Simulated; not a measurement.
# GdN: which magnetic order is lowest

A self-consistent run ends on one state, which hangs on the start. Several orders of GdN are therefore started and their energies compared.

Method: PBEsol with U = 6 eV on Gd f; plane-wave spin-polarised DFT, collinear, default PAW files, self-consistent single point.

In doubt: warnings of the run leave room for a lower electronic state (steps 3, 4), so energies may not be the lowest and differences between runs may mislead.

### 1. The starting structure

It takes space group Fm-3m (No. 225, cubic). The conventional cell has a = 4.977 Å, b = 4.977 Å, c = 4.977 Å, α = 90.00°, β = 90.00°, γ = 90.00°. Nearest to Gd lie 6 N at 2.49 Å. N has 6 Gd at 2.49 Å nearest. Farther neighbours and most contacts between anions are not listed.

As a file:

```
Gd N
1.0
     0.00000    2.48845    2.48845
     2.48845    0.00000    2.48845
     2.48845    2.48845    0.00000
Gd N
1 1
Direct
  0.00000 0.00000 0.00000
  0.50000 0.50000 0.50000
```

### 2. Order 1, typed as ferro +

The first start has every moment pointing the same way.

input.yaml

```yaml
crystal:
  lattice:
    - [0.0, 2.4884534714, 2.4884534714]
    - [2.4884534714, 0.0, 2.4884534714]
    - [2.4884534714, 2.4884534714, 0.0]
  atoms:
    - { symbol: Gd, position: [0.0, 0.0, 0.0], spin: 7.0 }
    - { symbol: "N", position: [0.5, 0.5, 0.5] }
magnetization:
  spin_polarized: true
kpoints:
  mp_grid: { grid: [10, 10, 10] }
hamiltonian:
  xc: pbesol
  hubbard:
    sites: [{ species: Gd, l: f, u_eff: 6.0 }]
    projectors: ortho-atomic
scf:
  occupations: { method: fermi_dirac, width: 0.1 }
checkpoint:
  write: ground.run
  compress: false
  write_wavefunctions: false
  write_every: 100000
```

Command:

```sh
dft run input.yaml --threads 4 --pin off --max-ram 8192MiB --backend cpu --events-out ev --progress --plain --runs-dir out
```

Numbers of over 12 decimals in the logs are rounded to 6 here.

What it wrote:

```text
Engine: dft, aarch64-unknown-linux-gnu
Pseudopotentials: kind: paw
Pseudopotential: Gd, paw, valence charge 18, recommended cutoff 420 eV (normal), Gd.paw
Pseudopotential: N, paw, valence charge 5, recommended cutoff 420 eV (normal), N.paw
Functional definition: PBEsol
  exchange = pbesol_x
  correlation = pbesol_c
Crystal: 2 atoms, lattice volume = 30.819 Å³
Basis set: ecut = 420 eV, 609 PW (Γ)
Bands: 19, of which v1, the nominal top of the filled ones, is band 12 counted from 1 (11 counted from 0)
Symmetry: 48 space group operations
Space group: Fm-3m (ITA 225), of the structure as read, at distance tolerance 3.1e-5 Å
Magnetic group: BNS 225.116 (UNI 1618), of the structure as read, at distance tolerance 3.1e-5 Å
k-points: 47 of 1000
Non-local potential: Gd, projectors of the file, l = 0: 3, l = 1: 2, l = 2: 2, l = 3: 3
Non-local potential: N, projectors of the file, l = 0: 2, l = 1: 2, l = 2: 1
PAW form: soft (Blöchl's): semilocal exchange-correlation on the pseudo side does not see the compensation charge
PAW frozen core: Gd, regenerated for the run's functional, and the local potential with it (the file was generated under x = pbe(κ = 0.804, μ = 0.219515), c = pbe(β = 0.066725))
PAW frozen core: N, regenerated for the run's functional, and the local potential with it (the file was generated under x = pbe(κ = 0.804, μ = 0.219515), c = pbe(β = 0.066725))
PAW one-centre angular grid: Gd, 590 points (default); XC on 64 Gauss nodes
PAW one-centre angular grid: N, 110 points (default); XC on 64 Gauss nodes
Initial density: superposition of atomic densities (chi_scale 0.1, normalization cell, long waves kept (reshape's long-wave potential 0.00 eV rms))
Starting moments: Σ|m| = 7 μB on 1 of 2 sites
Initial wavefunctions: pseudopotential atomic-orbital guess
Functional: x = pbesol(κ = 0.804, μ = 0.123457), c = pbesol(β = 0.046)
iter 1 solved again at ethr=2.68e-3 eV; its pass at ethr=3.10e-3 eV (dr2=6.17e-1 eV) is discarded
SCF iter   1: F=—  HF=-9608.648397 eV  |F-HF|=—  |Δ(HF+E_count)|=         —  Δρ=5.59e-2 (↑2.84e-2 ↓5.59e-2)  dr2=6.15e-1  dr2_m=3.64e-1  M=7.000 μB ∫|m|=7.148 μB  β_m=0.30  ethr=2.68e-3  ⟨swp⟩=1.0  Hψ=9802  notcnv=0
Mixer restart at iter 1: flushing history
preconditioner: auto → Kerker (q_TF=auto, 2.598 Å⁻¹)  [metal: Δε(μ)=0.105 eV  Ē_g=14.226 eV  σ=0.100 eV  W_gap=0.25  n_scr=14 (ndim 8)  ℏωp=30.7 eV  f_vac=0.000  D(μ)=0.05/eV (n_scr^D=0)]
spin=Collinear: Kerker preconditioning applied to the charge; magnetization (m = ρ↑ − ρ↓) channel mixes plain (no charge-response kernel on spin).
SCF iter   2: F=—  HF=-9609.035622 eV  |F-HF|=—  |Δ(HF+E_count)|=   3.87e-1  Δρ=4.26e-2 (↑2.28e-2 ↓4.26e-2)  dr2=3.20e-1  dr2_m=2.16e-1  M=7.001 μB ∫|m|=7.184 μB  β_m=0.65  ethr=2.67e-3  ⟨swp⟩=2.0  Hψ=2366  notcnv=0
SCF iter   3: F=—  HF=-9609.591279 eV  |F-HF|=—  |Δ(HF+E_count)|=   5.56e-1  Δρ=6.47e-3 (↑6.47e-3 ↓4.51e-3)  dr2=3.99e-2  dr2_m=1.89e-3  M=6.999 μB ∫|m|=7.269 μB  β_m=0.58  ethr=1.39e-3  ⟨swp⟩=2.5  Hψ=3530  notcnv=0
SCF iter   4: F=—  HF=-9609.581592 eV  |F-HF|=—  |Δ(HF+E_count)|=         —  Δρ=2.60e-3 (↑2.60e-3 ↓1.47e-3)  dr2=2.67e-3  dr2_m=4.21e-4  M=6.998 μB ∫|m|=7.278 μB  β_m=0.58  ethr=1.74e-4  ⟨swp⟩=2.7  Hψ=3324  notcnv=0
Mixer restart at iter 4: flushing history
SCF iter   5: F=—  HF=-9609.581989 eV  |F-HF|=—  |Δ(HF+E_count)|=   3.97e-4  Δρ=1.24e-3 (↑1.24e-3 ↓1.01e-3)  dr2=1.05e-3  dr2_m=1.21e-4  M=6.998 μB ∫|m|=7.284 μB  β_m=0.79  ethr=1.16e-5  ⟨swp⟩=2.5  Hψ=3360  notcnv=0
SCF iter   6: F=—  HF=-9609.582545 eV  |F-HF|=—  |Δ(HF+E_count)|=   5.57e-4  Δρ=8.13e-4 (↑8.13e-4 ↓4.16e-4)  dr2=3.52e-4  dr2_m=1.57e-5  M=6.998 μB ∫|m|=7.293 μB  β_m=0.72  ethr=4.55e-6  ⟨swp⟩=2.0  Hψ=2863  notcnv=0
SCF iter   7: F=—  HF=-9609.582523 eV  |F-HF|=—  |Δ(HF+E_count)|=   2.22e-5  Δρ=2.09e-4 (↑1.73e-4 ↓2.09e-4)  dr2=2.66e-5  dr2_m=3.69e-6  M=6.998 μB ∫|m|=7.294 μB  β_m=0.86  ethr=1.53e-6  ⟨swp⟩=2.0  Hψ=2452  notcnv=0
SCF iter   8: F=—  HF=-9609.582525 eV  |F-HF|=—  |Δ(HF+E_count)|=   2.04e-6  Δρ=6.39e-5 (↑2.95e-5 ↓6.39e-5)  dr2=2.16e-6  dr2_m=3.13e-7  M=6.998 μB ∫|m|=7.296 μB  β_m=0.93  ethr=1.16e-7  ⟨swp⟩=2.5  Hψ=2648  notcnv=0
SCF iter   9: F=—  HF=-9609.582526 eV  |F-HF|=—  |Δ(HF+E_count)|=   8.17e-7  Δρ=4.13e-5 (↑4.13e-5 ↓1.67e-5)  dr2=4.68e-7  dr2_m=1.11e-7  M=6.998 μB ∫|m|=7.297 μB  β_m=0.88  ethr=9.40e-9  ⟨swp⟩=2.0  Hψ=2845  notcnv=0
SCF iter  10: F=—  HF=-9609.582526 eV  |F-HF|=—  |Δ(HF+E_count)|=   7.17e-8  Δρ=8.54e-6 (↑8.28e-6 ↓8.54e-6)  dr2=2.08e-8  dr2_m=1.60e-8  M=6.998 μB ∫|m|=7.297 μB  β_m=0.92  ethr=4.35e-10  ⟨swp⟩=1.4  Hψ=5332  notcnv=0
SCF iter  11: F=-9609.582526 eV  HF=-9609.582526 eV  |F-HF|=2.64e-10  |Δ(HF+E_count)|=   4.20e-9  Δρ=2.38e-6 (↑1.97e-6 ↓2.38e-6)  dr2=9.76e-10  dr2_m=1.12e-9  M=6.998 μB ∫|m|=7.297 μB  ethr=9.05e-11  ⟨swp⟩=3.0  Hψ=3813  notcnv=0
SCF 1 converged in 11 iterations: F = -9609.582526 eV  dr2 = 9.76e-10
  greatest PAW one-centre occupation: 0.999 electrons in one spin orbital (limit 2), on the Gd atom at site 0 (counted from 0), in its partial waves of l = 0
SCF converged after 11 iterations
Magnetization: 6.9981 μB (14.9990 up, 8.0010 down)
Absolute magnetization: 7.2970 μB (∫|ρ↑−ρ↓|, with the PAW one-centre terms)
Spin contamination: 0.0308 ħ² per cell (⟨S²⟩ above its minimum at these occupations)
Per-site moments (μB) at R_I (Å): [(6.929241, 1.026487), (-0.147691, 1.026487)]
Free energy (F): -9609.582526 eV
Harris-Foulkes:  -9609.582526 eV  (|F-HF|=2.64e-10)
Internal energy: -9609.579070 eV  (E = F + TS)
E sigma→0 (E₀):  -9609.580798 eV
Entropy (-TS):   -0.003456 eV (-1.728 meV/atom)
Fermi energy:    14.439192 eV
--- Per-component energies (eV) ---
  E_band       = 45.911646
  E_kinetic    = 536.391443
  E_local      = -1891.546997  (includes V_loc(G=0)·N_el)
  E_nonlocal   = 331.960485
  E_hartree    = 771.647758
  E_xc         = -293.907634
  E_vxc        = -331.937572  (∫ρ·V_xc dr)
  E_hubbard    = 0.171985  (on-site DFT+U / exact-exchange correction)
  E_vhub       = -20.768821  (the Hubbard potential's part of the band-sum identity)
  E_paw        = -6466.420341  (= ΣΔE_a)
  E_vpaw       = -121.481324  (= ΣTr[D̂ρ^β])
  E_aug_tail   = 0.000089  (compensation charges beyond the density's cutoff)
  E_ewald      = -2598.565129
  E_core_change = 0.689270  (= ΣΔE_core)
  E_smearing   = -0.003456  (= −TS)
  E_closure    = -0.000000  (closes the sum)
  Σ components = -9609.582526   (vs F -9609.582526, Δ=0.00e0)
Occupation matrices written to <dir>
```

Wall time 1.8 s (4 threads of Arm Neoverse V1, shared host); peak memory 0.38 GiB.

The column dr2 measures how far the density is from self-consistency, as an energy; F and HF (Harris–Foulkes) agree once it is small.

Site moment by atom:

```csv
atom,site moment (μB)
Gd1,6.93
N2,-0.15
```

The run ends ferromagnetic, with moments up to 6.93 μB.

### 3. Start 2: antiferro q=(0,1/2,1/2) +−

Wavevectors q are in fractions of the reciprocal vectors of the first cell as typed.

Opposed moments come next; the k mesh has the same density, so that energies compare.

The cell is doubled to 4 atoms to hold this order.

input.yaml, the sections that differ from step 2:

```yaml
crystal:
  lattice:
    - [0.0, 2.4884534714, 2.4884534714]
    - [4.9769069428, 0.0, 4.9769069428]
    - [4.9769069428, 2.4884534714, 2.4884534714]
  atoms:
    - { symbol: Gd, position: [0.0, 0.0, 0.0], spin: 7.0 }
    - { symbol: Gd, position: [0.0, 0.5, 0.0], spin: -7.0 }
    - { symbol: "N", position: [0.5, 0.0, 0.5] }
    - { symbol: "N", position: [0.5, 0.5, 0.5] }
kpoints:
  mp_grid: { grid: [10, 5, 10] }
# magnetization, hamiltonian, scf, checkpoint: as in step 2
```

What it wrote:

```text
basis.fft_grid_basis auto: the FFT boxes are laid along the combinations [[1, 0, 0], [0, 1, -1], [-1, 0, 1]] of the cell's own vectors, 3.519, 3.519 and 4.977 Å long. The dense box has 24×24×36 points. Along the cell's own vectors, as sized, it would have 24×48×45, 2.50 times as many. basis.fft_grid_basis: typed keeps the cell's own vectors: state it where this run's energies or levels are differenced outside the engine with another run's, or held beside a run that keeps those vectors.
[...]
Crystal: 4 atoms, lattice volume = 61.638 Å³
Basis set: ecut = 420 eV, 1229 PW (Γ), FFT grids on a1, a2−a3, −a1+a3
Bands: 36, of which v1, the nominal top of the filled ones, is band 23 counted from 1 (22 counted from 0)
Symmetry: 16 space group operations
[...]
k-points: 63 of 500
[...]
Starting moments: Σ|m| = 14 μB on 2 of 4 sites
Starting magnetic order: antiferromagnet; a translation exchanges its spin sublattices: spin-degenerate at every k-point
[...]
SCF iter   1: F=—  HF=-19217.291002 eV  |F-HF|=—  |Δ(HF+E_count)|=         —  Δρ=4.42e-2 (↑4.42e-2 ↓4.42e-2)  dr2=1.25e0  dr2_m=7.20e-1  M=0.000 μB ∫|m|=14.105 μB  β_m=0.30  ethr=2.72e-3  ⟨swp⟩=1.4  Hψ=11003  notcnv=0
[...]
spin=Collinear: Resta preconditioning applied to the charge; magnetization (m = ρ↑ − ρ↓) channel mixes plain (no charge-response kernel on spin).
SCF iter   2: F=—  HF=-19218.054081 eV  |F-HF|=—  |Δ(HF+E_count)|=   7.63e-1  Δρ=3.37e-2 (↑3.37e-2 ↓3.37e-2)  dr2=5.51e-1  dr2_m=4.22e-1  M=0.000 μB ∫|m|=14.155 μB  β_m=0.65  ethr=2.72e-3  ⟨swp⟩=2.4  Hψ=3112  notcnv=0
[...]
SCF iter  10: F=-19219.141602 eV  HF=-19219.141602 eV  |F-HF|=1.02e-10  |Δ(HF+E_count)|=   4.27e-9  Δρ=6.68e-7 (↑6.68e-7 ↓6.68e-7)  dr2=8.14e-10  dr2_m=1.47e-11  M=0.000 μB ∫|m|=14.259 μB  ethr=9.54e-11  ⟨swp⟩=1.4  Hψ=6268  notcnv=0
SCF 1 converged in 10 iterations: F = -19219.141602 eV  dr2 = 8.14e-10
[...]
WARN: an SCF from ferromagnetic starting moments (-7.00, -7.00, 0.00, 0.00 Bohr magnetons, atom by atom) was not made, by what the run has read of turns of its moments that order reads lower: the deck asks for what bars it, or types moments that do (magnetization.spin_polarized, in the input reference, names some of the keys), or the run goes by scf.lower_state_search: light, the default, which as a rule tries one only behind a close that has lost an order of both signs, or on which an open d or half-filled 4f shell of a PAW file has lost a moment that was set nearer to Hund's than to what is left; [rest of the remark cut]
SCF converged after 10 iterations
Magnetization: 0.0000 μB (23.0000 up, 23.0000 down)
Absolute magnetization: 14.2594 μB (∫|ρ↑−ρ↓|, with the PAW one-centre terms)
[...]
Per-site moments (μB) at R_I (Å): [(6.914238, 1.026487), (-6.914238, 1.026487), (0.053322, 1.026487), (-0.053322, 1.026487)]
Free energy (F): -19219.141602 eV
[...]
Internal energy: -19219.132892 eV  (E = F + TS)
E sigma→0 (E₀):  -19219.137247 eV
Entropy (-TS):   -0.008710 eV (-2.177 meV/atom)
Fermi energy:    14.340654 eV
[...]
Occupation matrices written to <dir>
```

Elapsed: 4.4 s, on 4 threads; peak memory 0.59 GiB.

Site moment by atom:

```csv
atom,site moment (μB)
Gd1,6.91
Gd2,-6.91
N3,0.05
N4,-0.05
```

The run ends antiferromagnetic, with moments up to 6.91 μB, 5.86 meV an atom above the first run in free energy.

### 4. Start 3: antiferro q=(0,0,1/2) +−

The density is converged from the given moments; the state reached depends on that start.

The cell is doubled to 4 atoms to hold this order.

This run holds the same structure in another cell (b 7.038 → 3.519 Å, c 6.095 → 7.038 Å, α 30.0 → 60.0°, β 54.7 → 60.0°).

input.yaml, the sections that differ from step 3:

```yaml
crystal:
  lattice:
    - [0.0, 2.4884534714, 2.4884534714]
    - [2.4884534714, 0.0, 2.4884534714]
    - [4.9769069428, 4.9769069428, 0.0]
  atoms:
    - { symbol: Gd, position: [0.0, 0.0, 0.0], spin: 7.0 }
    - { symbol: Gd, position: [0.0, 0.0, 0.5], spin: -7.0 }
    - { symbol: "N", position: [0.5, 0.5, 0.25] }
    - { symbol: "N", position: [0.5, 0.5, 0.75] }
kpoints:
  mp_grid: { grid: [10, 10, 5] }
# magnetization, hamiltonian, scf, checkpoint: as in step 3
```

What it wrote:

```text
[...]
Crystal: 4 atoms, lattice volume = 61.638 Å³
Basis set: ecut = 420 eV, 1219 PW (Γ)
Bands: 36, of which v1, the nominal top of the filled ones, is band 23 counted from 1 (22 counted from 0)
Symmetry: 12 space group operations
[...]
k-points: 58 of 500
[...]
Starting moments: Σ|m| = 14 μB on 2 of 4 sites
[...]
Per-site moments (μB) at R_I (Å): [(6.919593, 1.026487), (-6.919593, 1.026487), (-9.649089788194375e-17, 1.026487), (6.173093055912958e-17, 1.026487)]
Free energy (F): -19219.143364 eV
[...]
Internal energy: -19219.134606 eV  (E = F + TS)
E sigma→0 (E₀):  -19219.138985 eV
Entropy (-TS):   -0.008758 eV (-2.190 meV/atom)
Fermi energy:    14.325166 eV
[...]
Occupation matrices written to <dir>
[key lines of the parts left out:]
SCF converged after 10 iterations
Magnetization: 0.0000 μB (23.0000 up, 23.0000 down)
```

Run time: 4 s. Hardware: 4 threads; peak memory 0.58 GiB; 14 s of CPU time.

Site moment by atom:

```csv
atom,site moment (μB)
Gd1,6.92
Gd2,-6.92
N3,0.00
N4,0.00
```

The run ends antiferromagnetic, with moments up to 6.92 μB, 5.42 meV an atom above the first run in free energy.

### 5. Ranking

Lowest of the starts tried; no proof of the ground state. Ranking, by row:

```csv
typed order,final state,order kept,energy over the lowest (meV an atom),energy (meV a magnetic atom),largest moment (μB),net moment (μB a cell),atoms
ferro +,ferromagnetic,yes,0,0,6.929,6.998,2
"antiferro q=(0,0,1/2) +-",antiferromagnetic,yes,5.422,10.84,6.92,0,4
"antiferro q=(0,1/2,1/2) +-",antiferromagnetic,yes,5.862,11.72,6.914,0,4
```

### 6. Against a Heisenberg model

Couplings from a run on the lowest state (constrained moments), the nearest shells, then any above a tenth of the largest J:

```csv
pair,distance (Å),mean J (meV),range within the shell (meV)
Gd–Gd,3.52,0.667,0
Gd–Gd,4.98,0.120,0
Gd–Gd,6.10,0.0108,0
Gd–Gd,7.04,0.0342,0
Gd–Gd,7.87,0.0210,0
Gd–Gd,8.62,0.00156,0
Gd–Gd,9.31,0.00212,0
Gd–Gd,9.95,0.00777,0
```

With E = −Σ J e·e over ordered pairs, summed pair by pair out to 11.13 Å, the orders cost (meV a magnetic atom):

```csv
typed order,self-consistent,from the couplings
ferro +,0.0,0.0
"antiferro q=(0,0,1/2) +-",10.8,10.7
"antiferro q=(0,1/2,1/2) +-",11.7,12.0
```

### 7. Results

| Item | Value |
| --- | --- |
| lowest state found | ferromagnetic (typed ferro +) |
| largest site moment in that state | 6.93 μB |
| net moment a cell in that state | 7 μB |
| next state | antiferromagnetic, 10.8 meV a magnetic atom higher |

**Reading.** Of the runs that finished, the ferromagnetic state from the start «ferro +» lies lowest, with moments up to 6.93 μB, 11 meV a magnetic atom below the next, an antiferromagnetic state. The moments on Gd change by no more than 1 % between the orders, so they keep their size. The couplings rank the orders as the self-consistent runs do; the largest miss is 0.281 meV, on an order at 11.7 meV.

To bear in mind: Only free energies at a smearing of 0.1 eV are compared; with states at the Fermi level the differences shift at zero width. Only 3 distinct collinear end states were compared; further patterns, canted and longer-period orders are not in the ranking. The cell is a computed entry of a database, at its computed volume; whether it is the phase that this substance takes at low temperature was not checked, so the results belong to this structure alone. The 4f shell is half filled, so it carries no orbital moment to first order.

[Logs and program files are shortened in this print: banners, set-up blocks, solver, clock and traceback lines can be left out without a mark of their own.]

[Logs are printed without paths, hosts, clocks, repeated set-up lines and the standing remarks that a program may print on its own settings, such as how far it seeks lower states.]

[Hosts, paths, dates, database ids (printed as entryN), source tags and the programs' standing remarks are cut or masked in the printed files.]

[Where a cell is said to come from a database of computed structures, the database is the Materials Project.]
